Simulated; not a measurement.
## Sb_O in CaO (Fm-3m), charge 0

Wanted: the geometry of Sb_O at charge 0 in CaO (Fm-3m), and the states that it brings. We take a cell of 54 host atoms with 1 O taken out and 1 Sb put in.

Method: plane-wave PAW DFT, r2SCAN; relaxation and single points of a defect supercell.

**1. Set-up**

The cell holds 54 atoms: 27 Ca, 26 O and 1 Sb. Its edges and angles: a = 10.173 Å, b = 10.173 Å, c = 10.173 Å, α = 60.0°, β = 60.0°, γ = 60.0°. It derives from CaO (space group Fm-3m). Nearest the centre at fractional (0.500, 0.500, 0.500): Sb28 at 0.00 Å, Ca51 at 2.40 Å, Ca47 at 2.40 Å, Ca35 at 2.40 Å, Ca45 at 2.40 Å, Ca29 at 2.40 Å, Ca33 at 2.40 Å, O22 at 3.39 Å.

Known beforehand: the electronic dielectric constant, 3.85, and the static one, 16.67, computed on the host (DFPT, PBEsol, on the r2SCAN cell), and a cell off the functional's own equilibrium shifts the ionic part.

The cell's shortest repeat is 10.2 Å.

The total moment is held at 1 μB.

**2. Relaxing the atoms, r2SCAN**

Random displacements of about 0.05 Å break the site symmetry at the start, so that the relaxation can reach a distorted minimum if there is one. Forces are taken at one point at (¼, ¼, ¼). The electron count is odd, so at least one spin is unpaired; this run locks the moment at 1 μB.

The input, q0_M1.relax/input.yaml:

```yaml
crystal:
  lattice:
    - [0.0, 7.19307716, 7.19307716]
    - [7.19307716, 0.0, 7.19307716]
    - [7.19307716, 7.19307716, 0.0]
  atoms:
    - { symbol: Ca, position: [0.0, 0.0, 0.0] }
    - { symbol: O, position: [0.16666667, 0.16666667, 0.16666667] }
    - { symbol: Ca, position: [0.0, 0.0, 0.33333333] }
    - { symbol: O, position: [0.16666667, 0.16666667, 0.5] }
    - { symbol: Ca, position: [0.0, 0.0, 0.66666667] }
    - { symbol: O, position: [0.16666667, 0.16666667, 0.83333333] }
    - { symbol: Ca, position: [0.0, 0.33333333, 0.0] }
    - { symbol: O, position: [0.16666667, 0.5, 0.16666667] }
    - { symbol: Ca, position: [0.0, 0.33333333, 0.33333333] }
    - { symbol: O, position: [0.16666667, 0.5, 0.5] }
    - { symbol: Ca, position: [0.0, 0.33333333, 0.66666667] }
    - { symbol: O, position: [0.16666667, 0.5, 0.83333333] }
    - { symbol: Ca, position: [0.0, 0.66666667, 0.0] }
    - { symbol: O, position: [0.16666667, 0.83333333, 0.16666667] }
    - { symbol: Ca, position: [0.0, 0.66666667, 0.33333333] }
    - { symbol: O, position: [0.16666667, 0.83333333, 0.5] }
    - { symbol: Ca, position: [0.0, 0.66666667, 0.66666667] }
    - { symbol: O, position: [0.16666667, 0.83333333, 0.83333333] }
    - { symbol: Ca, position: [0.33333333, 0.0, 0.0] }
    - { symbol: O, position: [0.5, 0.16666667, 0.16666667] }
    - { symbol: Ca, position: [0.33333333, 0.0, 0.33333333] }
    - { symbol: O, position: [0.5, 0.16666667, 0.5] }
    - { symbol: Ca, position: [0.33333333, 0.0, 0.66666667] }
    - { symbol: O, position: [0.5, 0.16666667, 0.83333333] }
    - { symbol: Ca, position: [0.33333333, 0.33333333, 0.0] }
    - { symbol: O, position: [0.5, 0.5, 0.16666667] }
    - { symbol: Ca, position: [0.33333333, 0.33333333, 0.33333333] }
    - { symbol: Sb, position: [0.5, 0.5, 0.5] }
    - { symbol: Ca, position: [0.33333333, 0.33333333, 0.66666667] }
    - { symbol: O, position: [0.5, 0.5, 0.83333333] }
    - { symbol: Ca, position: [0.33333333, 0.66666667, 0.0] }
    - { symbol: O, position: [0.5, 0.83333333, 0.16666667] }
    - { symbol: Ca, position: [0.33333333, 0.66666667, 0.33333333] }
    - { symbol: O, position: [0.5, 0.83333333, 0.5] }
    - { symbol: Ca, position: [0.33333333, 0.66666667, 0.66666667] }
    - { symbol: O, position: [0.5, 0.83333333, 0.83333333] }
    - { symbol: Ca, position: [0.66666667, 0.0, 0.0] }
    - { symbol: O, position: [0.83333333, 0.16666667, 0.16666667] }
    - { symbol: Ca, position: [0.66666667, 0.0, 0.33333333] }
    - { symbol: O, position: [0.83333333, 0.16666667, 0.5] }
    - { symbol: Ca, position: [0.66666667, 0.0, 0.66666667] }
    - { symbol: O, position: [0.83333333, 0.16666667, 0.83333333] }
    - { symbol: Ca, position: [0.66666667, 0.33333333, 0.0] }
    - { symbol: O, position: [0.83333333, 0.5, 0.16666667] }
    - { symbol: Ca, position: [0.66666667, 0.33333333, 0.33333333] }
    - { symbol: O, position: [0.83333333, 0.5, 0.5] }
    - { symbol: Ca, position: [0.66666667, 0.33333333, 0.66666667] }
    - { symbol: O, position: [0.83333333, 0.5, 0.83333333] }
    - { symbol: Ca, position: [0.66666667, 0.66666667, 0.0] }
    - { symbol: O, position: [0.83333333, 0.83333333, 0.16666667] }
    - { symbol: Ca, position: [0.66666667, 0.66666667, 0.33333333] }
    - { symbol: O, position: [0.83333333, 0.83333333, 0.5] }
    - { symbol: Ca, position: [0.66666667, 0.66666667, 0.66666667] }
    - { symbol: O, position: [0.83333333, 0.83333333, 0.83333333] }
  host:
    repeats: [3, 3, 3]
    atoms:
      - { symbol: Ca, position: [0.0, 0.0, 0.0] }
      - { symbol: O, position: [0.5, 0.5, 0.5] }
basis:
  ecutwfc: 500
  xc_grid: 2
hamiltonian:
  xc: r2scan
  pseudopotentials: { kind: paw, paw: { folder: soft_1 } }
kpoints:
  mp_grid: { grid: [1, 1, 1], shift: [0.25, 0.25, 0.25] }
magnetization:
  spin_polarized: true
  initial_magnetization: 1
  spin_locking: { lock_magnetization: hard }
scf:
  occupations: { method: fixed }
  max_iter: 60
output:
  forces: true
  charged_corrections:
    epsilon: 3.85
    static_epsilon: 16.67
    defect_position: [0.5, 0.5, 0.5]
relax:
  f_tol: 0.02
  max_steps: 80
  random_displacement: { amplitude: 0.05, seed: 3751 }
checkpoint:
  write: "../q0_M1.relax.run"
  compress: false
  write_wavefunctions: true
  write_every: 100000
```

Launch:

```console
$ dft run input.yaml --threads 4 --pin off --max-ram 15073MiB --backend cpu --events-out ev --progress --plain --runs-dir out
```

Numbers of over 12 decimals in the logs are rounded to 6 here.

The log of the run:

```text
[... repeated set-up lines and file paths are left out, and long positions are rounded to six places ...]
Warning: This run holds its total moment fixed (magnetization.spin_locking.lock_magnetization: hard) and mixes its density by anderson or broyden (scf.mixing.algorithm, typed or taken by auto). [...]
Engine: dft, aarch64-unknown-linux-gnu
Pseudopotentials: kind: paw
Pseudopotential: Ca, paw, valence charge 10, recommended cutoff 500 eV (meta_gga), soft_1/Ca.paw
Pseudopotential: O, paw, valence charge 6, recommended cutoff 500 eV (meta_gga), soft_1/O.paw
Pseudopotential: Sb, paw, valence charge 15, recommended cutoff 500 eV (meta_gga), soft_1/Sb.paw
Functional definition: r2SCAN
  parameter k0 = 0.174
  parameter k1 = 0.065
  parameter a1 = 4.9479
  exchange = r2scan_x(k0 = k0, k1 = k1, a1 = a1)
  correlation = r2scan_c
Crystal: 54 atoms, lattice volume = 744.345 Å³
Basis set: ecut = 500 eV, 18883 PW (Γ), exchange–correlation on 150×150×150 points (8 copies of the dense FFT grid, shifted against one another)
Bands: 275, of which v1, the nominal top of the filled ones, is band 221 counted from 1 (220 counted from 0)
Symmetry: 1 space group operations
k-points: 1
Non-local potential: Ca, projectors of the file, l = 0: 3, l = 1: 2, l = 2: 2
Non-local potential: O, projectors of the file, l = 0: 2, l = 1: 2, l = 2: 1
Non-local potential: Sb, projectors of the file, l = 0: 2, l = 1: 2, l = 2: 2, l = 3: 1
PAW form: soft (Blöchl's): semilocal exchange-correlation on the pseudo side does not see the compensation charge
PAW frozen core: Ca, regenerated for the run's functional (the file was generated under x = pbe(κ = 0.804, μ = 0.219515), c = pbe(β = 0.066725))
PAW frozen core: O, regenerated for the run's functional (the file was generated under x = pbe(κ = 0.804, μ = 0.219515), c = pbe(β = 0.066725))
PAW frozen core: Sb, regenerated for the run's functional (the file was generated under x = pbe(κ = 0.804, μ = 0.219515), c = pbe(β = 0.066725))
PAW one-centre angular grid: Ca, 302 points (default); XC on 160 Gauss nodes
PAW one-centre angular grid: O, 302 points (default); XC on 160 Gauss nodes
PAW one-centre angular grid: Sb, 590 points (default); XC on 160 Gauss nodes
Initial density: superposition of atomic densities (chi_scale 0.1, normalization cell, long waves kept (reshape's long-wave potential 0.30 eV rms))
Starting moments: Σ|m| = 1 μB on 54 of 54 sites
Initial wavefunctions: pseudopotential atomic-orbital guess
Functional: x = r2scan, c = r2scan; τ floored in thin density (d = 2e-4 eV/Å³)
SCF iter   1: F=—  HF=-70565.403566 eV  |F-HF|=—  |Δ(HF+E_count)|=         —  Δρ=4.97e-2 (↑4.71e-2 ↓4.97e-2)  dr2=8.09e1  dr2_τ=4.07e-1  dr2_m=3.99e-2  M=1.000 μB ∫|m|=1.048 μB  β_m=1.20  ethr=3.10e-3  ⟨swp⟩=7.0  Hψ=2942  notcnv=0  defer=102
preconditioner: auto → Resta (q_TF=auto, 2.500 Å⁻¹)  ε∞=3.1  [insulator: Δε(μ)=0.020 eV  Ē_g=18.036 eV  n_scr=180 (ndim 8)  ℏωp=26.4 eV  f_vac=0.000  ε∞_Penn≈3.1]
spin=Collinear: Resta preconditioning applied to the charge; magnetization (m = ρ↑ − ρ↓) channel mixes plain (no charge-response kernel on spin).
SCF iter   2: F=—  HF=-70554.781412 eV  |F-HF|=—  |Δ(HF+E_count)|=    1.06e1  Δρ=1.92e-2 (↑1.92e-2 ↓1.92e-2)  dr2=1.39e1  dr2_τ=2.75e-1  dr2_m=8.39e-2  M=1.000 μB ∫|m|=1.207 μB  β_m=1.20  ethr=3.10e-3  ⟨swp⟩=4.0  Hψ=1001  notcnv=0  defer=102  κ⁻¹=1.0e0(r=1)
SCF iter   3: F=—  HF=-70554.360107 eV  |F-HF|=—  |Δ(HF+E_count)|=   4.21e-1  Δρ=1.25e-2 (↑1.22e-2 ↓1.25e-2)  dr2=5.19e0  dr2_τ=5.15e-2  dr2_m=2.76e-2  M=1.000 μB ∫|m|=1.262 μB  β_m=1.20  ethr=3.10e-3  ⟨swp⟩=4.0  Hψ=779  notcnv=0  defer=101  κ⁻¹=4.2e-2(r=2)
SCF iter   4: F=—  HF=-70555.449266 eV  |F-HF|=—  |Δ(HF+E_count)|=    1.09e0  Δρ=6.68e-3 (↑6.68e-3 ↓6.47e-3)  dr2=1.23e0  dr2_τ=1.61e-2  dr2_m=1.57e-2  M=1.000 μB ∫|m|=1.240 μB  β_m=1.20  ethr=1.18e-3  ⟨swp⟩=4.0  Hψ=886  notcnv=0  defer=103  κ⁻¹=1.4e-2(r=3)
SCF iter   5: F=—  HF=-70555.795430 eV  |F-HF|=—  |Δ(HF+E_count)|=   3.46e-1  Δρ=3.27e-3 (↑3.26e-3 ↓3.27e-3)  dr2=1.87e-1  dr2_τ=4.70e-3  dr2_m=1.72e-3  M=1.000 μB ∫|m|=1.205 μB  β_m=1.20  ethr=2.79e-4  ⟨swp⟩=4.5  Hψ=1043  notcnv=0  defer=103  κ⁻¹=2.1e-3(r=4)
SCF iter   6: F=—  HF=-70555.852249 eV  |F-HF|=—  |Δ(HF+E_count)|=   5.68e-2  Δρ=1.73e-3 (↑1.68e-3 ↓1.73e-3)  dr2=5.08e-2  dr2_τ=1.21e-3  dr2_m=3.51e-4  M=1.000 μB ∫|m|=1.181 μB  β_m=1.20  ethr=4.25e-5  ⟨swp⟩=3.0  Hψ=706  notcnv=0  defer=105  κ⁻¹=5.3e-4(r=5)
SCF iter   7: F=—  HF=-70555.867195 eV  |F-HF|=—  |Δ(HF+E_count)|=   1.49e-2  Δρ=6.99e-4 (↑5.40e-4 ↓6.99e-4)  dr2=9.91e-3  dr2_τ=1.32e-4  dr2_m=3.06e-4  M=1.000 μB ∫|m|=1.174 μB  β_m=1.20  ethr=1.15e-5  ⟨swp⟩=4.5  Hψ=932  notcnv=0  defer=105  κ⁻¹=8.9e-5(r=6)
SCF iter   8: F=—  HF=-70555.871481 eV  |F-HF|=—  |Δ(HF+E_count)|=   4.29e-3  Δρ=5.07e-4 (↑3.45e-4 ↓5.07e-4)  dr2=6.37e-3  dr2_τ=3.66e-5  dr2_m=7.78e-5  M=1.000 μB ∫|m|=1.175 μB  β_m=1.20  ethr=2.25e-6  ⟨swp⟩=3.0  Hψ=1104  notcnv=0  defer=105  κ⁻¹=1.6e-5(r=7)
SCF iter   9: F=—  HF=-70555.872083 eV  |F-HF|=—  |Δ(HF+E_count)|=   6.02e-4  Δρ=4.15e-4 (↑2.80e-4 ↓4.15e-4)  dr2=4.69e-3  dr2_τ=1.36e-5  dr2_m=4.71e-5  M=1.000 μB ∫|m|=1.176 μB  β_m=1.20  ethr=1.45e-6  ⟨swp⟩=3.0  Hψ=929  notcnv=0  defer=105  κ⁻¹=3.5e-6(r=8)
SCF iter  10: F=—  HF=-70555.871396 eV  |F-HF|=—  |Δ(HF+E_count)|=   6.87e-4  Δρ=2.35e-4 (↑1.97e-4 ↓2.35e-4)  dr2=1.81e-3  dr2_τ=4.94e-6  dr2_m=1.32e-5  M=1.000 μB ∫|m|=1.177 μB  β_m=1.20  ethr=1.06e-6  ⟨swp⟩=4.0  Hψ=1170  notcnv=0  defer=105  κ⁻¹=8.5e-6(r=8)
SCF iter  11: F=—  HF=-70555.871112 eV  |F-HF|=—  |Δ(HF+E_count)|=   2.84e-4  Δρ=1.14e-4 (↑1.14e-4 ↓1.03e-4)  dr2=3.55e-4  dr2_τ=2.79e-6  dr2_m=1.29e-5  M=1.000 μB ∫|m|=1.176 μB  β_m=1.20  ethr=4.10e-7  ⟨swp⟩=3.0  Hψ=1007  notcnv=0  defer=105  κ⁻¹=1.5e-5(r=8)
SCF iter  12: F=—  HF=-70555.871269 eV  |F-HF|=—  |Δ(HF+E_count)|=   1.57e-4  Δρ=8.27e-5 (↑5.24e-5 ↓8.27e-5)  dr2=9.05e-5  dr2_τ=1.57e-6  dr2_m=1.24e-5  M=1.000 μB ∫|m|=1.176 μB  β_m=1.20  ethr=8.06e-8  ⟨swp⟩=3.0  Hψ=1155  notcnv=0  defer=105  κ⁻¹=5.5e-5(r=8)
SCF iter  13: F=—  HF=-70555.871394 eV  |F-HF|=—  |Δ(HF+E_count)|=   1.25e-4  Δρ=7.25e-5 (↑2.92e-5 ↓7.25e-5)  dr2=5.61e-5  dr2_τ=7.32e-7  dr2_m=8.89e-6  M=1.000 μB ∫|m|=1.177 μB  β_m=1.20  ethr=2.05e-8  ⟨swp⟩=3.5  Hψ=1268  notcnv=0  defer=105  κ⁻¹=1.2e-4(r=8)
SCF iter  14: F=—  HF=-70555.871469 eV  |F-HF|=—  |Δ(HF+E_count)|=   7.53e-5  Δρ=5.98e-5 (↑1.77e-5 ↓5.98e-5)  dr2=3.66e-5  dr2_τ=3.54e-7  dr2_m=5.97e-6  M=1.000 μB ∫|m|=1.176 μB  β_m=1.20  ethr=1.27e-8  ⟨swp⟩=3.5  Hψ=1267  notcnv=0  defer=105  κ⁻¹=6.3e-5(r=8)
[...]
SCF iter   6: F=—  HF=-70561.921659 eV  |F-HF|=—  |Δ(HF+E_count)|=   1.52e-3  Δρ=4.27e-5 (↑1.92e-5 ↓4.27e-5)  dr2=2.00e-5  dr2_τ=1.78e-7  dr2_m=3.32e-6  M=1.000 μB ∫|m|=1.190 μB  β_m=1.20  ethr=7.00e-9  ⟨swp⟩=3.5  Hψ=1023  notcnv=0  defer=96  κ⁻¹=4.5e-5(r=5)
SCF iter   7: F=—  HF=-70561.921700 eV  |F-HF|=—  |Δ(HF+E_count)|=   4.15e-5  Δρ=2.44e-5 (↑9.84e-6 ↓2.44e-5)  dr2=7.26e-6  dr2_τ=6.01e-8  dr2_m=9.49e-7  M=1.000 μB ∫|m|=1.190 μB  β_m=1.20  ethr=4.54e-9  ⟨swp⟩=3.5  Hψ=1130  notcnv=0  defer=98  κ⁻¹=4.4e-5(r=6)
SCF iter   8: F=—  HF=-70561.921713 eV  |F-HF|=—  |Δ(HF+E_count)|=   1.30e-5  Δρ=1.36e-5 (↑6.10e-6 ↓1.36e-5)  dr2=2.40e-6  dr2_τ=2.18e-8  dr2_m=2.51e-7  M=1.000 μB ∫|m|=1.190 μB  β_m=1.20  ethr=1.65e-9  ⟨swp⟩=3.5  Hψ=1126  notcnv=0  defer=100  κ⁻¹=3.0e-5(r=7)
SCF iter   9: F=—  HF=-70561.921716 eV  |F-HF|=—  |Δ(HF+E_count)|=   2.84e-6  Δρ=7.30e-6 (↑3.15e-6 ↓7.30e-6)  dr2=7.04e-7  dr2_τ=5.66e-9  dr2_m=7.87e-8  M=1.000 μB ∫|m|=1.190 μB  β_m=1.20  ethr=5.44e-10  ⟨swp⟩=3.5  Hψ=1019  notcnv=0  defer=100  κ⁻¹=1.8e-5(r=8)
SCF iter  10: F=—  HF=-70561.921717 eV  |F-HF|=—  |Δ(HF+E_count)|=   8.57e-7  Δρ=4.10e-6 (↑2.03e-6 ↓4.10e-6)  dr2=1.96e-7  dr2_τ=2.08e-9  dr2_m=2.61e-8  M=1.000 μB ∫|m|=1.190 μB  β_m=1.20  ethr=1.60e-10  ⟨swp⟩=3.5  Hψ=1033  notcnv=0  defer=100  κ⁻¹=6.0e-5(r=8)
SCF iter  11: F=—  HF=-70561.921718 eV  |F-HF|=—  |Δ(HF+E_count)|=   3.77e-7  Δρ=1.50e-6 (↑9.56e-7 ↓1.50e-6)  dr2=2.17e-8  dr2_τ=4.42e-10  dr2_m=3.40e-9  M=1.000 μB ∫|m|=1.190 μB  β_m=1.20  ethr=2.27e-11  ⟨swp⟩=5.0  Hψ=1986  notcnv=0  κ⁻¹=2.5e-5(r=8)
SCF iter  12: F=—  HF=-70561.921718 eV  |F-HF|=—  |Δ(HF+E_count)|=   2.91e-8  Δρ=1.01e-6 (↑4.55e-7 ↓1.01e-6)  dr2=1.29e-8  dr2_τ=1.42e-10  dr2_m=1.48e-9  M=1.000 μB ∫|m|=1.190 μB  β_m=1.20  ethr=4.93e-12  ⟨swp⟩=4.5  Hψ=1555  notcnv=0  κ⁻¹=1.9e-6(r=8)
SCF iter  13: F=—  HF=-70561.921718 eV  |F-HF|=—  |Δ(HF+E_count)|=   6.98e-9  Δρ=8.29e-7 (↑4.00e-7 ↓8.29e-7)  dr2=9.43e-9  dr2_τ=1.10e-10  dr2_m=9.02e-10  M=1.000 μB ∫|m|=1.190 μB  β_m=1.20  ethr=2.93e-12  ⟨swp⟩=4.0  Hψ=1459  notcnv=0  κ⁻¹=8.1e-6(r=8)
SCF iter  14: F=-70561.921718 eV  HF=-70561.921718 eV  |F-HF|=1.46e-11  |Δ(HF+E_count)|=   1.11e-8  Δρ=3.14e-7 (↑2.77e-7 ↓3.14e-7)  dr2=1.55e-9  dr2_τ=3.86e-11  dr2_m=7.55e-11  M=1.000 μB ∫|m|=1.190 μB  ethr=2.14e-12  ⟨swp⟩=4.0  Hψ=1549  notcnv=0
SCF 10 converged in 14 iterations: F = -70561.921718 eV  dr2 = 1.55e-9
relax step  10: F+E_penalty+E_count = -70561.92171760 eV  Δ(F+E_penalty+E_count) = -1.268e-4 eV  max|allowed force component| = 1.061e-2 eV/Å  Δτ_max = 0.0054 Å  (14 SCF iters, accepted)
NSCF: frozen V_eff on 1 k-points
the band table was solved once a step of the walk had ended and its energy, with any forces and stress, was formed, with the checks that follow a solve (2529 applications of the Hamiltonian). They found nothing against the state; [...]
iter 1 solved again at ethr=1.00e-12 eV; its pass at ethr=3.10e-3 eV (dr2=1.56e-9 eV) is discarded
SCF iter   1: F=—  HF=-70561.921718 eV  |F-HF|=—  |Δ(HF+E_count)|=         —  Δρ=3.14e-7 (↑2.77e-7 ↓3.14e-7)  dr2=1.55e-9  dr2_τ=3.86e-11  dr2_m=7.55e-11  M=1.000 μB ∫|m|=1.190 μB  β_m=1.20  ethr=1.00e-12  ⟨swp⟩=2.0  Hψ=1973  notcnv=0
SCF iter   2: F=-70561.921718 eV  HF=-70561.921718 eV  |F-HF|=5.82e-11  |Δ(HF+E_count)|=  3.78e-10  Δρ=2.82e-7 (↑1.99e-7 ↓2.82e-7)  dr2=1.47e-9  dr2_τ=2.05e-11  dr2_m=4.98e-11  M=1.000 μB ∫|m|=1.190 μB  ethr=1.00e-12  ⟨swp⟩=3.0  Hψ=1108  notcnv=0
SCF 11 converged in 2 iterations: F = -70561.921718 eV  dr2 = 1.47e-9
NSCF: frozen V_eff on 1 k-points
the band table was solved once a step of the walk had ended and its energy, with any forces and stress, was formed, with the checks that follow a solve (1761 applications of the Hamiltonian). They found nothing against the state; [...]
SCF converged after 2 iterations
Stability not checked: this state was not tested for a lower state beside it, because the mixer in use, unlike msr1, does not test its closes by its own steps (another_mixer; see scf.mixing.algorithm and scf.lower_state_search)
Magnetization: 1.0000 μB (221.0000 up, 220.0000 down)
Absolute magnetization: 1.1965 μB (∫|ρ↑−ρ↓|, with the PAW one-centre terms)
Spin contamination: 0.0074 ħ² per cell (⟨S²⟩ above its minimum at these occupations)
Per-site moments (μB) at R_I (Å): [(0.000789945, 0.955133), (-0.00015711, 0.985249), (-9.141172050199453e-5, 0.959011), [... 51 left out ...]
Free energy (F): -70561.921718 eV
Harris-Foulkes:  -70561.921718 eV  (|F-HF|=5.82e-11)
Internal energy: -70561.921718 eV  (E = F + TS)
E sigma→0 (E₀):  -70561.921718 eV
Fermi energy:    9.706347 (↑ 9.541019, ↓ 9.706347) eV
--- Per-component energies (eV) ---
  E_band       = -3033.673423
  E_kinetic    = 11553.148886
  E_local      = -24852.711356  (includes V_loc(G=0)·N_el)
  E_nonlocal   = 4161.001976
  E_hartree    = 8380.698493
  E_xc         = -5434.032915
  E_vxc        = -7701.370282  (∫ρ·V_xc dr)
  E_paw        = -32374.834371  (= ΣΔE_a)
  E_vpaw       = -3426.159119  (= ΣTr[D̂ρ^β])
  E_aug_tail   = 0.007008  (compensation charges beyond the density's cutoff)
  E_vtau       = 471.012519  (kinetic-family band-sum trace: ∫τ·v_τ [+ j·A + Jᵃ·Aᵃ] dr)
  E_ewald      = -31988.917056
  E_core_change = -6.282382  (= ΣΔE_core)
  E_smearing   = -0.000000  (= −TS)
  E_closure    = 0.000000  (closes the sum)
  Σ components = -70561.921718   (vs F -70561.921718, Δ=0.00e0)
--- Forces (eV/Å), atoms counted from 1 ---
  atom   1  Ca    -0.00167694     0.00036048    -0.00372042
  atom   2  O      0.00044373     0.00078559    -0.00338857
  [... 9 atoms left out ...]
  atom  12  O     -0.00081685    -0.00627051    -0.00149695
  [... 15 atoms left out ...]
  atom  28  Sb    -0.00070040     0.00079407    -0.00095768
  atom  29  Ca     0.00422164     0.00523573     0.00349291
  atom  30  O      0.00504529     0.00327775     0.00300549
  [... 1 atom left out ...]
  atom  32  O      0.00277633    -0.00421069     0.00663295
  atom  33  Ca    -0.00638180    -0.00271941     0.00624366
  [... 1 atom left out ...]
  atom  35  Ca    -0.00049399     0.01015172    -0.00023648
  [... 9 atoms left out ...]
  atom  45  Ca     0.00245453    -0.01013050     0.00246450
  [... 1 atom left out ...]
  atom  47  Ca     0.00879392     0.00024226    -0.00518013
  [... 3 atoms left out ...]
  atom  51  Ca    -0.00310574    -0.00455847     0.00493115
  [... 3 atoms left out ...]
  max |Σ_I F_I| component: 2.83e-2 eV/Å
--- Band table (eV) ---
  k-point 0 ↑: bands = ["-31.2016", "-31.1707", "-31.1506", "-31.1381", [... 267 left out ...] "16.1839", "16.1897", "16.1915", "16.2729"]
  k-point 0 ↓: bands = ["-31.1970", "-31.1628", "-31.1496", "-31.1377", [... 267 left out ...] "16.1939", "16.1964", "16.2024", "16.2830"]
--- Relaxed structure (10 steps of the walk, 8 accepted, 0 SCFs on fresh bases) ---
  F+E_penalty+E_count = -70561.92171760 eV   max|allowed force component| = 1.061e-2 eV/Å
  atoms:
    - { symbol: Ca, position: [0.000137, -0.000537, 0.000245] }
    - { symbol: O, position: [0.166984, 0.165938, 0.165823] }
    [... 9 atoms left out ...]
    - { symbol: O, position: [0.162477, 0.499224, 0.838471] }
    [... 15 atoms left out ...]
    - { symbol: Sb, position: [0.500094, 0.499467, 0.500279] }
    - { symbol: Ca, position: [0.313726, 0.313523, 0.683198] }
    - { symbol: O, position: [0.499951, 0.499176, 0.839714] }
    [... 1 atom left out ...]
    - { symbol: O, position: [0.500294, 0.836275, 0.162933] }
    - { symbol: Ca, position: [0.310741, 0.685539, 0.316306] }
    [... 1 atom left out ...]
    - { symbol: Ca, position: [0.313253, 0.688699, 0.684710] }
    [... 9 atoms left out ...]
    - { symbol: Ca, position: [0.687009, 0.310121, 0.315899] }
    [... 1 atom left out ...]
    - { symbol: Ca, position: [0.689579, 0.313233, 0.684157] }
    [... 3 atoms left out ...]
    - { symbol: Ca, position: [0.686609, 0.685229, 0.317329] }
    [... 3 atoms left out ...]
```

Run time: 10 min. Hardware: 4 threads of Arm Neoverse V2, shared host; peak memory 3.3 GiB.

[end of part 1 of 2]

[Logs are printed without paths, hosts, clocks, repeated set-up lines and the standing remarks that a program may print on its own settings, such as how far it seeks lower states.]

[Hosts, paths, dates, database ids (printed as entryN), source tags and the programs' standing remarks are cut or masked in the printed files.]

[A defect's name tells the site on which it was built; relaxed atoms can leave that site.]

[For some hosts the program warned that the k-mesh of the response run may be too coarse for force constants and the static dielectric constant; such warnings are not shown here.]
